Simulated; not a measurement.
# Collinear magnetic orders of Mn3GaC, part 2 of 2

Wanted: the moments of Mn3GaC and the energy of each order that was tried.

Plane-wave spin-polarised DFT; first run at PBEsol; each input names its own settings.

So far, largest site moment (μB): step 2 (run 1 (ferro +++)) 1.58; step 3 (start 2: antiferro q=(0,0,1/2) +−+−+−) 1.72; step 4 (order 3, typed as antiferro q=(0,0,1/2) +−−++−) 1.85; step 5 (order 4, typed as antiferro q=(0,1/2,1/2) +−+−+−) 1.99.

**6. Order 5, typed as antiferro q=(1/2,1/2,1/2) +−+−+−**

Level of this step: PBEsol; plane-wave spin-polarised DFT, collinear, default PAW files, self-consistent single point.

This order needs a doubled cell of 10 atoms.

This run holds the same structure in another cell (a 3.896 → 7.792 Å, b 7.792 → 5.510 Å, α 45.0 → 60.0°, β 90.0 → 45.0°, γ 90.0 → 45.0°).

input.yaml reads:

```yaml
crystal:
  lattice:
    - [7.792, 0.0, 0.0]
    - [3.896, 3.896, 0.0]
    - [3.896, 0.0, 3.896]
  atoms:
    - { symbol: Mn, position: [0.5, 0.5, 0.5], spin: 3.5 }
    - { symbol: Mn, position: [0.0, 0.5, 0.5], spin: -3.5 }
    - { symbol: Mn, position: [0.0, 0.0, 0.5], spin: 3.5 }
    - { symbol: Mn, position: [0.5, 0.0, 0.5], spin: -3.5 }
    - { symbol: Mn, position: [0.0, 0.5, 0.0], spin: 3.5 }
    - { symbol: Mn, position: [0.5, 0.5, 0.0], spin: -3.5 }
    - { symbol: Ga, position: [0.0, 0.0, 0.0] }
    - { symbol: Ga, position: [0.5, 0.0, 0.0] }
    - { symbol: C, position: [0.75, 0.5, 0.5] }
    - { symbol: C, position: [0.25, 0.5, 0.5] }
magnetization:
  spin_polarized: true
kpoints:
  mp_grid: { grid: [5, 10, 10] }
hamiltonian:
  xc: pbesol
scf:
  occupations: { method: fermi_dirac, width: 0.15 }
  lower_state_search: "off"
checkpoint:
  write: ground.run
  compress: false
  write_wavefunctions: false
  write_every: 100000
```

Command:

```sh
$ dft run input.yaml --threads 8 --pin off --max-ram 15360MiB --backend cpu --events-out ev --progress --plain --runs-dir out
```

Numbers of over 12 decimals in the logs are rounded to 6 here.

The program printed:

```text
[...]
Crystal: 10 atoms, lattice volume = 118.273 Å³
Basis set: ecut = 420 eV, 2277 PW (Γ)
Bands: 88, of which v1, the nominal top of the filled ones, is band 62 counted from 1 (61 counted from 0)
Symmetry: 12 space group operations
[...]
k-points: 58 of 500
[...]
Starting moments: Σ|m| = 21 μB on 6 of 10 sites
[...]
Free energy (F): -31193.580224 eV
[...]
Internal energy: -31192.811585 eV  (E = F + TS)
E sigma→0 (E₀):  -31193.195904 eV
Entropy (-TS):   -0.768640 eV (-76.864 meV/atom)
Fermi energy:    15.253776 eV
[...]
[key lines of the parts left out:]
SCF converged after 13 iterations
Magnetization: 0.0000 μB (62.0000 up, 62.0000 down)
```

The job ended after 5.7 s (8 threads of Arm Neoverse V2, shared host; peak memory 1.3 GiB).

The run ends antiferromagnetic, with moments up to 1.55 μB, 3.20 meV an atom above the first run in free energy.

**7. Run 6 (ferri ++−)**

input.yaml, the sections that differ from step 6:

```yaml
crystal:
  lattice:
    - [3.896, 0.0, 0.0]
    - [0.0, 3.896, 0.0]
    - [0.0, 0.0, 3.896]
  atoms:
    - { symbol: Mn, position: [0.0, 0.5, 0.5], spin: 3.5 }
    - { symbol: Mn, position: [0.5, 0.0, 0.5], spin: 3.5 }
    - { symbol: Mn, position: [0.5, 0.5, 0.0], spin: -3.5 }
    - { symbol: Ga, position: [0.0, 0.0, 0.0] }
    - { symbol: C, position: [0.5, 0.5, 0.5] }
kpoints:
  mp_grid: { grid: [10, 10, 10] }
# magnetization, hamiltonian, scf, checkpoint: as in step 6
```

The program printed:

```text
[...]
Crystal: 5 atoms, lattice volume = 59.137 Å³
Basis set: ecut = 420 eV, 1189 PW (Γ)
Bands: 45, of which v1, the nominal top of the filled ones, is band 31 counted from 1 (30 counted from 0)
Symmetry: 16 space group operations
[...]
k-points: 126 of 1000
[...]
Starting moments: Σ|m| = 10.5 μB on 3 of 5 sites
[...]
Absolute magnetization: 5.6614 μB (∫|ρ↑−ρ↓|, with the PAW one-centre terms)
[...]
Per-site moments (μB) at R_I (Å): [(1.336091, 0.80355), (1.336091, 0.80355), (-1.943936, 0.80355), (-0.030339, 1.136391), (-0.026776, 0.80355)]
Free energy (F): -15596.716286 eV
[...]
Internal energy: -15596.351576 eV  (E = F + TS)
E sigma→0 (E₀):  -15596.533931 eV
Entropy (-TS):   -0.364711 eV (-72.942 meV/atom)
Fermi energy:    15.279702 eV
[...]
[key lines of the parts left out:]
SCF converged after 16 iterations
Magnetization: 0.7578 μB (31.3789 up, 30.6211 down)
```

Run time: 6.5 s. Hardware: 8 threads; peak memory 0.76 GiB; 48 s of CPU time.

The run ends ferrimagnetic, with moments up to 1.94 μB, 18.0 meV an atom above the first run in free energy.

**8. Energies of the orders**

Lowest of the starts tried; no proof of the ground state. Ranking, by row:

```
                     typed order        final state  order kept  energy over the lowest (meV an atom)  energy (meV a magnetic atom)  largest moment (μB)  net moment (μB a cell)  atoms
                       ferro +++      ferromagnetic         yes                                     0                             0                1.583                   5.179      5
antiferro q=(1/2,1/2,1/2) +-+-+-  antiferromagnetic         yes                                 3.201                         5.335                1.549                       0     10
  antiferro q=(0,1/2,1/2) +-+-+-  antiferromagnetic         yes                                 7.159                         11.93                1.992                       0     10
    antiferro q=(0,0,1/2) +-+-+-  antiferromagnetic         yes                                 7.383                          12.3                1.716                       0     10
    antiferro q=(0,0,1/2) +--++-  antiferromagnetic         yes                                  16.7                         27.84                1.851                       0     10
                       ferri ++-      ferrimagnetic         yes                                 17.97                         29.94                1.944                   0.758      5
```

**9. Check by the couplings**

Couplings from a run on the lowest state (constrained moments), the nearest shells, then any above a tenth of the largest J:

```
 pair  distance (Å)  mean J (meV)  range within the shell (meV)
Mn–Mn          2.75         -5.73                             0
Mn–Mn          3.90         -2.15                            12
Mn–Mn          4.77         0.605                             0
Mn–Mn          5.51          1.58                           1.3
Mn–Mn          6.16        0.0194                             0
Mn–Mn          6.75        -0.388                             0
Mn–Mn          7.29        0.0698                             0
Mn–Mn          7.79         0.149                         0.051
```

With E = −Σ J e·e over ordered pairs, summed pair by pair out to 8.26 Å, the orders cost (meV a magnetic atom):

```
                     typed order  self-consistent  from the couplings
                       ferro +++              0.0                 0.0
antiferro q=(1/2,1/2,1/2) +-+-+-              5.3               -62.4
  antiferro q=(0,1/2,1/2) +-+-+-             11.9               -22.2
    antiferro q=(0,0,1/2) +-+-+-             12.3                -1.8
    antiferro q=(0,0,1/2) +--++-             27.8               -37.9
                       ferri ++-             29.9               -40.4
```

**10. Outcome**

| Quantity | Value |
| --- | --- |
| lowest state found | ferromagnetic (typed ferro +++) |
| largest site moment in that state | 1.58 μB |
| net moment a cell in that state | 5.18 μB |
| next state | antiferromagnetic, 5.33 meV a magnetic atom higher |

What this shows: Of the runs that finished, the ferromagnetic state from the start «ferro +++» lies lowest, with moments up to 1.58 μB, 5.3 meV a magnetic atom below the next, an antiferromagnetic state. A coupling run on the lowest state with moments reads a negative rotation (-195 meV a cell at q = (0.00, 0.00, -0.50) of its cell, a point of a coarse mesh), so another order, collinear or not, may lie lower; for orders in the ranking the self-consistent energies outweigh this reading. The couplings rank the orders otherwise than the self-consistent runs; why was not tested. These are free energies at a smearing of 0.15 eV; extrapolated to zero width the step to the next state is 7.50 meV a magnetic atom.

What this leaves open: Only free energies at a smearing of 0.15 eV are compared; with states at the Fermi level the differences shift at zero width. Only 6 distinct collinear end states were compared; further patterns, canted and longer-period orders are not in the ranking. The cell is a database entry; whether it is the phase that this substance takes at low temperature was not checked, so the results belong to this structure alone. The program's own search for lower states was off in the run that this rests on.

[Logs and program files are shortened in this print: banners, set-up blocks, solver, clock and traceback lines can be left out without a mark of their own.]

[Logs are printed without paths, hosts, clocks, repeated set-up lines and the standing remarks that a program may print on its own settings, such as how far it seeks lower states.]

[Hosts, paths, dates, database ids (printed as entryN), source tags and the programs' standing remarks are cut or masked in the printed files.]

[Where a cell is said to come from a database of computed structures, the database is the Materials Project.]
